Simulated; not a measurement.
# Electron–phonon renormalisation of the gap of BAs

Wanted: the zero-point renormalisation and temperature dependence of the gap of BAs. The cell was relaxed beforehand at this level; its volume lies 2.8 % under that of the starting entry.

Calculated with an electronic-structure code; DFT LDA, scalar-relativistic, plane waves, PAW.

Experimental background.

“Thermal expansion coefficients of high thermal conducting BAs and BP materials” (2019, arxiv:1906.04101) reports for BAs, zinc blende, by single-crystal XRD (Mo K-alpha) (CVT-grown single crystal, 100 K): lattice constant a (cubic a at 100 K) 4.7741 ± 0.0015 Å.

For BAs, zinc blende (single crystal grown by chemical vapor transport), “Basic Physical Properties of Cubic Boron Arsenide” (2019, arxiv:1911.11281) gives, by UV-visible absorption: band gap (indirect optical gap from absorption edge) 1.82 eV at 300 K [room-temperature optical absorption edge, not a zero-temperature fundamental gap]; bulk modulus (literature experimental value) 148 GPa [literature value quoted in a summary table].

## (1) The starting structure

Symmetry: F-43m, No. 216, cubic system. Conventional cell: a = 4.732 Å, b = 4.732 Å, c = 4.732 Å, α = 90.00°, β = 90.00°, γ = 90.00°. Nearest to B lie 4 As at 2.05 Å. As has 4 B at 2.05 Å nearest. Farther neighbours are not listed.

As a file:

```cif
data_structure
_symmetry_space_group_name_H-M 'P 1'
_symmetry_Int_Tables_number 1
_cell_length_a 3.3459
_cell_length_b 3.3459
_cell_length_c 3.3459
_cell_angle_alpha 60.000
_cell_angle_beta 60.000
_cell_angle_gamma 60.000
_cell_volume 26.49
loop_
_atom_site_label
_atom_site_type_symbol
_atom_site_fract_x
_atom_site_fract_y
_atom_site_fract_z
_atom_site_occupancy
B1 B 0.00000 0.00000 0.00000 1
As2 As 0.75000 0.75000 0.75000 1
```

## (2) Tight relaxation

The runs that follow take small differences, which need a base closer to rest than an ordinary relaxation gives.

File input.yaml:

```yaml
crystal:
  lattice:
    - [0.0, 2.3659269888, 2.3659269888]
    - [2.3659269888, 0.0, 2.3659269888]
    - [2.3659269888, 2.3659269888, 0.0]
  atoms:
    - { symbol: B, position: [0.0, 0.0, 0.0] }
    - { symbol: As, position: [0.75, 0.75, 0.75] }
kpoints:
  mp_grid: { grid: [10, 10, 10] }
hamiltonian:
  xc: lda
scf:
  occupations: { method: fixed }
output:
  forces: true
  stress: true
  eigenvalues: true
relax:
  adjacent_minimum: "off"
  f_tol: 0.001
  max_steps: 60
  cell: { stress_tol: 0.01 }
```

Run with:

```
$ dft run input.yaml --threads 16 --pin off --max-ram 61440MiB --backend cuda --events-out ev --progress --plain --runs-dir out
```

Numbers of over 12 decimals in the logs are rounded to 6 here.

The log of the run:

```text
Engine: dft, aarch64-unknown-linux-gnu
Pseudopotentials: kind: paw
Pseudopotential: B, paw, valence charge 3, recommended cutoff 420 eV (normal), B.paw
Pseudopotential: As, paw, valence charge 15, recommended cutoff 420 eV (normal), As.paw
Functional definition: SPW92
  exchange = slater_x
  correlation = pw_c
device memory: the entry about to start is reckoned to put 1.1 GiB on a device that reports 182.5 GiB free
GPU FFT provider: cuFFT
GPU libraries: cuBLAS 13.8.1, cuFFT 12.4.0, cuSOLVER 12.3.2
GPU matrix products: emulated (plane waves: as basis.precision tells), large ones in fixed point in workspaces of 1.00 GiB
Crystal: 2 atoms, lattice volume = 26.487 Å³
Basis set: ecut = 420 eV, 531 PW (Γ)
Bands: 13, of which v1, the nominal top of the filled ones, is band 9 counted from 1 (8 counted from 0)
Symmetry: 24 space group operations
Space group: F-43m (ITA 216), of the structure as read, at distance tolerance 3.0e-5 Å
k-points: 47 of 1000 (time reversal used)
Non-local potential: B, projectors of the file, l = 0: 2, l = 1: 2, l = 2: 1
Non-local potential: As, projectors of the file, l = 0: 2, l = 1: 2, l = 2: 3, l = 3: 1
PAW form: soft (Blöchl's): semilocal exchange-correlation on the pseudo side does not see the compensation charge
PAW frozen core: B, regenerated for the run's functional, and the local potential with it (the file was generated under x = pbe(κ = 0.804, μ = 0.219515), c = pbe(β = 0.066725))
PAW frozen core: As, regenerated for the run's functional, and the local potential with it (the file was generated under x = pbe(κ = 0.804, μ = 0.219515), c = pbe(β = 0.066725))
PAW one-centre angular grid: B, 110 points (default); XC on 64 Gauss nodes
PAW one-centre angular grid: As, 590 points (default); XC on 64 Gauss nodes
Initial density: superposition of atomic densities (neutral atoms: chi_scale 0, normalization atom), corrected by the library's trained network
Initial wavefunctions: pseudopotential atomic-orbital guess
GPU buffer pool allocated for 13824 grid points (all kernels)
GPU transforms: local potential and band sums: pruned to the plane-wave sphere, on 24×24×24
Functional: x = slater, c = lda
SCF iter   1: F=—  HF=-4923.533418 eV  |F-HF|=—  |Δ(HF+E_count)|=         —  Δρ=7.20e-3  dr2=1.35e-2  ethr=1.77e-3  ⟨swp⟩=4.3  Hψ=3125  notcnv=0  defer=62
preconditioner: auto → none  [insulator: Δε(μ)=1.099 eV  Ē_g=12.578 eV  n_scr=8 (ndim 8)  ℏωp=20.4 eV  f_vac=0.000  ε∞_Penn≈3.6]
SCF iter   2: F=—  HF=-4923.529020 eV  |F-HF|=—  |Δ(HF+E_count)|=   4.40e-3  Δρ=2.16e-3  dr2=6.41e-4  ethr=7.50e-5  ⟨swp⟩=2.0  Hψ=1120  notcnv=0  defer=87
SCF iter   3: F=—  HF=-4923.528723 eV  |F-HF|=—  |Δ(HF+E_count)|=   2.97e-4  Δρ=1.05e-3  dr2=1.23e-4  ethr=3.56e-6  ⟨swp⟩=2.0  Hψ=1135  notcnv=0  defer=87
SCF iter   4: F=—  HF=-4923.528703 eV  |F-HF|=—  |Δ(HF+E_count)|=   2.02e-5  Δρ=4.32e-4  dr2=1.93e-5  ethr=6.81e-7  ⟨swp⟩=1.0  Hψ=611  notcnv=0  defer=28
SCF iter   5: F=—  HF=-4923.528728 eV  |F-HF|=—  |Δ(HF+E_count)|=   2.51e-5  Δρ=9.16e-5  dr2=8.79e-7  ethr=1.07e-7  ⟨swp⟩=2.4  Hψ=960  notcnv=0
SCF iter   6: F=-4923.528728 eV  HF=-4923.528728 eV  |F-HF|=8.83e-10  |Δ(HF+E_count)|=   1.30e-7  Δρ=9.83e-6  dr2=9.33e-9  ethr=5.56e-10  ⟨swp⟩=5.6  Hψ=2874  notcnv=0
SCF 1 converged in 6 iterations: F = -4923.528728 eV  dr2 = 9.33e-9
  greatest PAW one-centre occupation: 0.999 electrons in one spin orbital (limit 2), on the As atom at site 1 (counted from 0), in its partial waves of l = 2
relax step   1: F+E_penalty+E_count = -4923.52872816 eV  Δ(F+E_penalty+E_count) = +0.000e0 eV  max|allowed force component| = 2.929e-16 eV/Å  Δτ_max = 0.0000 Å  P = +0.030 GPa  Ω = 26.487 Å³  (6 SCF iters, dr2 threshold 1.00e-7 eV, accepted)
device memory: the entry about to start is reckoned to put 1.1 GiB on a device that reports 182.5 GiB free
GPU FFT provider: cuFFT
GPU libraries: cuBLAS 13.8.1, cuFFT 12.4.0, cuSOLVER 12.3.2
GPU matrix products: emulated (plane waves: as basis.precision tells), large ones in fixed point in workspaces of 1.00 GiB
Crystal: 2 atoms, lattice volume = 26.491 Å³
Initial density: handed on by an earlier stage of this run
Initial wavefunctions: those handed on with the density
GPU buffer pool allocated for 13824 grid points (all kernels)
GPU transforms: local potential and band sums: pruned to the plane-wave sphere, on 24×24×24
iter 1 solved again at ethr=1.37e-9 eV; its pass at ethr=3.10e-3 eV (dr2=2.47e-7 eV) is discarded
SCF iter   1: F=—  HF=-4923.528726 eV  |F-HF|=—  |Δ(HF+E_count)|=         —  Δρ=2.67e-5  dr2=2.46e-7  ethr=1.37e-9  ⟨swp⟩=1.1  Hψ=3120  notcnv=0
preconditioner: auto → none  [insulator: Δε(μ)=1.104 eV  Ē_g=12.567 eV  n_scr=8 (ndim 8)  ℏωp=20.4 eV  f_vac=0.000  ε∞_Penn≈3.6]
SCF iter   2: F=—  HF=-4923.528726 eV  |F-HF|=—  |Δ(HF+E_count)|=   7.25e-8  Δρ=7.74e-6  dr2=1.32e-8  ethr=1.37e-9  ⟨swp⟩=2.0  Hψ=753  notcnv=0
SCF iter   3: F=—  HF=-4923.528726 eV  |F-HF|=—  |Δ(HF+E_count)|=   2.35e-9  Δρ=3.58e-6  dr2=2.24e-9  ethr=1.23e-11  ⟨swp⟩=4.8  Hψ=2716  notcnv=0
SCF iter   4: F=-4923.528726 eV  HF=-4923.528726 eV  |F-HF|=8.19e-11  |Δ(HF+E_count)|=  2.46e-11  Δρ=1.10e-6  dr2=2.06e-10  ethr=1.23e-11  ⟨swp⟩=4.0  Hψ=1774  notcnv=0
SCF 2 converged in 4 iterations: F = -4923.528726 eV  dr2 = 2.06e-10
relax step   2: F+E_penalty+E_count = -4923.52872579 eV  Δ(F+E_penalty+E_count) = +2.376e-6 eV  max|allowed force component| = 7.980e-17 eV/Å  Δτ_max = 0.0000 Å  P = +0.009 GPa  Ω = 26.491 Å³  energy of the carried Pulay correction = -2.828e-6 eV  (4 SCF iters, dr2 threshold 2.21e-9 eV, accepted)
device memory: the entry about to start is reckoned to put 1.1 GiB on a device that reports 182.5 GiB free
GPU FFT provider: cuFFT
GPU libraries: cuBLAS 13.8.1, cuFFT 12.4.0, cuSOLVER 12.3.2
GPU matrix products: emulated (plane waves: as basis.precision tells), large ones in fixed point in workspaces of 1.00 GiB
Initial wavefunctions: pseudopotential atomic-orbital guess (no wavefunctions were taken with the density)
GPU buffer pool allocated for 13824 grid points (all kernels)
GPU transforms: local potential and band sums: pruned to the plane-wave sphere, on 24×24×24
iter 1 solved again at ethr=3.47e-8 eV; its pass at ethr=3.10e-3 eV (dr2=6.25e-6 eV) is discarded
SCF iter   1: F=—  HF=-4923.528684 eV  |F-HF|=—  |Δ(HF+E_count)|=         —  Δρ=1.11e-6  dr2=2.17e-10  ethr=3.47e-8  ⟨swp⟩=2.0  Hψ=4598  notcnv=0  defer=89
eigensolver tolerance schedule: the retry pair's looser diagonalisation over-reported the residual by 28820.37 of it (diagonalisation noise at 0.48 of the residual, at the tolerance the schedule requests for it); recorded, not acted on — ethr = c·dr2/N_el stays at c = 1.0e-1
preconditioner: auto → none  [insulator: Δε(μ)=1.105 eV  Ē_g=12.567 eV  n_scr=8 (ndim 8)  ℏωp=20.4 eV  f_vac=0.000  ε∞_Penn≈3.6]
SCF iter   2: F=—  HF=-4923.528726 eV  |F-HF|=—  |Δ(HF+E_count)|=   4.14e-5  Δρ=5.51e-7  dr2=4.07e-11  ethr=1.21e-12  ⟨swp⟩=2.6  Hψ=1070  notcnv=0  defer=10
SCF iter   3: F=—  HF=-4923.528726 eV  |F-HF|=—  |Δ(HF+E_count)|=  8.19e-12  Δρ=1.21e-7  dr2=2.34e-12  ethr=2.26e-13 (applied; sched 1.00e-12)  ⟨swp⟩=1.0  Hψ=611  notcnv=0  defer=10
SCF iter   4: F=-4923.528726 eV  HF=-4923.528726 eV  |F-HF|=0.00e0  |Δ(HF+E_count)|=    0.00e0  Δρ=2.73e-8  dr2=2.69e-13  ethr=1.00e-12  ⟨swp⟩=6.5  Hψ=2792  notcnv=0
SCF 3 converged in 4 iterations: F = -4923.528726 eV  dr2 = 2.69e-13
relax step   3: F+E_penalty+E_count = -4923.52872579 eV  Δ(F+E_penalty+E_count) = -5.548e-11 eV  max|allowed force component| = 6.997e-17 eV/Å  Δτ_max = 0.0000 Å  P = +0.009 GPa  Ω = 26.491 Å³  stress off target by 8.64e-3 GPa  SCF on the basis re-selected at this cell (its energy is not comparable with the rows above)  (4 SCF iters)
basis re-selected at this cell: Δ(F+E_penalty+E_count) = -5.548e-11 eV, ΔP = +0.000 GPa vs the last step (what re-selecting the basis moved, of the pressure what is left beyond the Pulay correction that the steps carried, after the strain that the cell walked since its last selection, with what the two solves' SCF thresholds leave and, on support functions, any second-order correction that the steps lacked; it is no  [...]
SCF converged after 4 iterations
Free energy (F): -4923.528726 eV
Harris-Foulkes:  -4923.528726 eV  (|F-HF|=0.00e0)
Internal energy: -4923.528726 eV  (E = F + TS)
E sigma→0 (E₀):  -4923.528726 eV
Fermi energy:    11.296730 eV
--- Per-component energies (eV) ---
  E_band       = -209.368110
  E_kinetic    = 153.874038
  E_local      = -1678.098546  (includes V_loc(G=0)·N_el)
  E_nonlocal   = -651.911529
  E_hartree    = 932.049615
  E_xc         = -111.542394
  E_vxc        = -118.513406  (∫ρ·V_xc dr)
  E_paw        = -1827.863744  (= ΣΔE_a)
  E_vpaw       = 221.182083  (= ΣTr[D̂ρ^β])
  E_aug_tail   = 0.000006  (compensation charges beyond the density's cutoff)
  E_ewald      = -1742.157236
  E_core_change = 2.121064  (= ΣΔE_core)
  E_smearing   = -0.000000  (= −TS)
  E_closure    = 0.000000  (closes the sum)
  Σ components = -4923.528726   (vs F -4923.528726, Δ=0.00e0)
--- Forces (eV/Å), atoms counted from 1 ---
  atom   1  B     -0.00000000     0.00000000     0.00000000
  atom   2  As     0.00000000     0.00000000     0.00000000
  max |Σ_I F_I| component: 1.75e-16 eV/Å
--- Stress (GPa, compression-positive) ---
        0.008635       0.000000       0.000000
        0.000000       0.008635       0.000000
        0.000000       0.000000       0.008635
  P = ⅓ Tr σ = 0.0086 GPa (0.086 kbar)
--- Band table (eV; the first three rows and the last of 47) ---
  k-point 0: bands = [... 5 lower, -4.3542, 11.2967, 11.2967, 11.2967, 14.5866, 14.5866, 14.5866, 16.3076]
  k-point 1: bands = [... 5 lower, -4.1863, 9.8897, 10.9860, 10.9860, 14.7745, 14.9947, 14.9947, 17.1234]
  k-point 2: bands = [... 5 lower, -3.6908, 7.4866, 10.3972, 10.3972, 14.6092, 15.7252, 15.7252, 18.6465]
  k-point 46: bands = [... 5 lower, 0.0645, 3.1779, 5.7658, 6.0233, 15.8106, 16.1564, 19.2742, 19.2768]
--- Relaxed structure (2 steps of the walk, 2 accepted, 1 SCFs on fresh bases) ---
  F+E_penalty+E_count = -4923.52872579 eV   max|allowed force component| = 6.997e-17 eV/Å   (the final SCF, on the basis selected at the relaxed cell)
  cell:  # Å, volume = 26.4909 Å³
    - [0, 2.366040, 2.366040]
    - [2.366040, 0, 2.366040]
    - [2.366040, 2.366040, 0]
  atoms:
    - { symbol: B, position: [0, 0, 0] }
    - { symbol: As, position: [0.750000, 0.750000, 0.750000] }
```

Run time: 3.3 s. Hardware: 1 × NVIDIA GB200 with 16 threads of Arm Neoverse V2, shared host; peak memory 1.1 GiB.

Little changed from the start: no atom moved by 0.005 Å and no cell edge by 0.1 %.

Numbers from this step:

| Item | Value |
| --- | --- |
| free energy | -4923.5287 eV |
| pressure | 0.008635 GPa |
| energy per atom | -2461.7644 eV |
| volume per atom | 13.25 Å³ |
| VBM k | 0, 0, 0 |
| CBM k | 0, 0.4, 0.4 |
| gap on the ground-state mesh | 1.105 eV |
| direct gap on the ground-state mesh | 3.290 eV |

## (3) Effective masses

The curvature is taken from levels at small steps around each extremum, in 13 directions and at two step lengths.

File input.yaml:

```yaml
crystal:
  lattice:
    - [0.0, 2.3660399277, 2.3660399277]
    - [2.3660399277, 0.0, 2.3660399277]
    - [2.3660399277, 2.3660399277, 0.0]
  atoms:
    - { symbol: B, position: [0.0, 0.0, 0.0] }
    - { symbol: As, position: [0.75, 0.75, 0.75] }
kpoints:
  mp_grid: { grid: [10, 10, 10] }
hamiltonian:
  xc: lda
scf:
  occupations: { method: gaussian, width: 0.01 }
  n_extra_bands: 8
output:
  eigenvalues: true
  eigenstates:
    kpoints:
      - [0.0, 0.401475908, 0.401475908]
      - [0.0, 0.404488443, 0.404488443]
      - [0.003012536, 0.401475908, 0.404488443]
      - [0.003012536, 0.404488443, 0.401475908]
      - [0.002130184, 0.403606092, 0.405736277]
      - [-0.002130184, 0.403606092, 0.401475908]
      - [0.002130184, 0.405736277, 0.403606092]
      - [-0.002130184, 0.401475908, 0.403606092]
      [... 98 more points cut here ...]
checkpoint:
  read: start.run
  write: ck
  compress: false
  write_wavefunctions: false
  write_every: 100000
```

The log of the run:

```text
[...]
GPU FFT provider: cuFFT
GPU libraries: cuBLAS 13.8.1, cuFFT 12.4.0, cuSOLVER 12.3.2
[...]
Crystal: 2 atoms, lattice volume = 26.491 Å³
Basis set: ecut = 420 eV, 531 PW (Γ)
Bands: 17, of which v1, the nominal top of the filled ones, is band 9 counted from 1 (8 counted from 0)
Symmetry: 24 space group operations
[...]
k-points: 47 of 1000 (time reversal used)
[...]
GPU buffer pool allocated for 13824 grid points (all kernels)
[...]
SCF iter   2: F=-4923.528726 eV  HF=-4923.528726 eV  |F-HF|=9.09e-13  |Δ(HF+E_count)|=   6.84e-9  Δρ=7.36e-8  dr2=1.20e-12  ethr=1.00e-12  ⟨swp⟩=4.2  Hψ=3167  notcnv=0
SCF 1 converged in 2 iterations: F = -4923.528726 eV  dr2 = 1.20e-12
[...]
NSCF: frozen V_eff on 106 k-points, pencils in batches of 32, up to order 80
SCF converged after 2 iterations
Free energy (F): -4923.528726 eV
[...]
Internal energy: -4923.528726 eV  (E = F + TS)
E sigma→0 (E₀):  -4923.528726 eV
Fermi energy:    11.849007 eV
[...]
--- Band table (eV; the first three rows and the last of 47) ---
  k-point 0: bands = [... 5 lower, -4.3542, 11.2967, 11.2967, 11.2967, 14.5866, 14.5866, 14.5866, 16.3076, ... 4 higher]
  k-point 1: bands = [... 5 lower, -4.1863, 9.8897, 10.9860, 10.9860, 14.7745, 14.9947, 14.9947, 17.1234, ... 4 higher]
  k-point 2: bands = [... 5 lower, -3.6908, 7.4866, 10.3972, 10.3972, 14.6092, 15.7252, 15.7252, 18.6465, ... 4 higher]
  k-point 46: bands = [... 5 lower, 0.0645, 3.1779, 5.7658, 6.0233, 15.8106, 16.1564, 19.2742, 19.2768, ... 4 higher]
```

Elapsed: 2.1 s, on 1 × NVIDIA GB200 with 16 threads; peak memory 1 GiB.

Numbers from this step:

- gap: 1.105 eV
- least direct gap at the extrema: 3.290 eV

Principal masses from central differences at 0.008 and 0.03 1/Å; none where several bands meet, where no mass tensor could be fitted or where the gap at the point is too small for a parabola. Band extrema:

| band | point | k1 | k2 | k3 | valleys in the zone | degeneracy | E - E_VBM (eV) | direct gap there (eV) | m1 (m_e) | m2 (m_e) | m3 (m_e) | DOS mass of one valley (m_e) | conductivity mass (m_e) | non-parabolicity (1/eV) |
| --- | --- | --- | --- | --- | --- | --- | --- | --- | --- | --- | --- | --- | --- | --- |
| conduction | (0,0.4,0.4) | 0 | 0.4015 | 0.4015 | 6 | 1 | 1.105 | 5.068 | 0.213 | 0.213 | 1.1 | 0.369 | 0.291 | - |
| valence | (0,0,0) | 0 | 0 | 0 | 1 | 3 | 0 | 3.29 | - | - | - | - | - | - |

Cartesian directions of the cell. Directional masses, by row:

| band | point | branch from the edge | offset from the edge (eV) | m along 100 (m_e) | m along 010 (m_e) | m along 001 (m_e) | m along 110 (m_e) | m along 101 (m_e) | m along 011 (m_e) | m along 111 (m_e) |
| --- | --- | --- | --- | --- | --- | --- | --- | --- | --- | --- |
| conduction | (0,0.4,0.4) | 1 | 0 | 1.1 | 0.213 | 0.213 | 0.357 | 0.357 | 0.213 | 0.291 |
| valence | (0,0,0) | 1 | 0 | 0.238 | 0.238 | 0.238 | 1.91 | 1.91 | 1.91 | 0.553 |
| valence | (0,0,0) | 2 | 0 | 0.229 | 0.229 | 0.229 | 0.229 | 0.229 | 0.229 | 0.553 |
| valence | (0,0,0) | 3 | 0 | 0.229 | 0.229 | 0.229 | 0.124 | 0.124 | 0.124 | 0.107 |

The refined gap is 1.105 eV, within a few meV of the value on the ground-state mesh. The valence top is threefold here, which spin–orbit coupling would split.

(Continued in part 2 of 5.)

[Launcher and loader lines and one remark on files are left out of these logs.]

[Logs are printed without paths, hosts, clocks, repeated set-up lines and the standing remarks that a program may print on its own settings, such as how far it seeks lower states.]

[Hosts, paths, dates, database ids (printed as entryN), source tags and the programs' standing remarks are cut or masked in the printed files.]
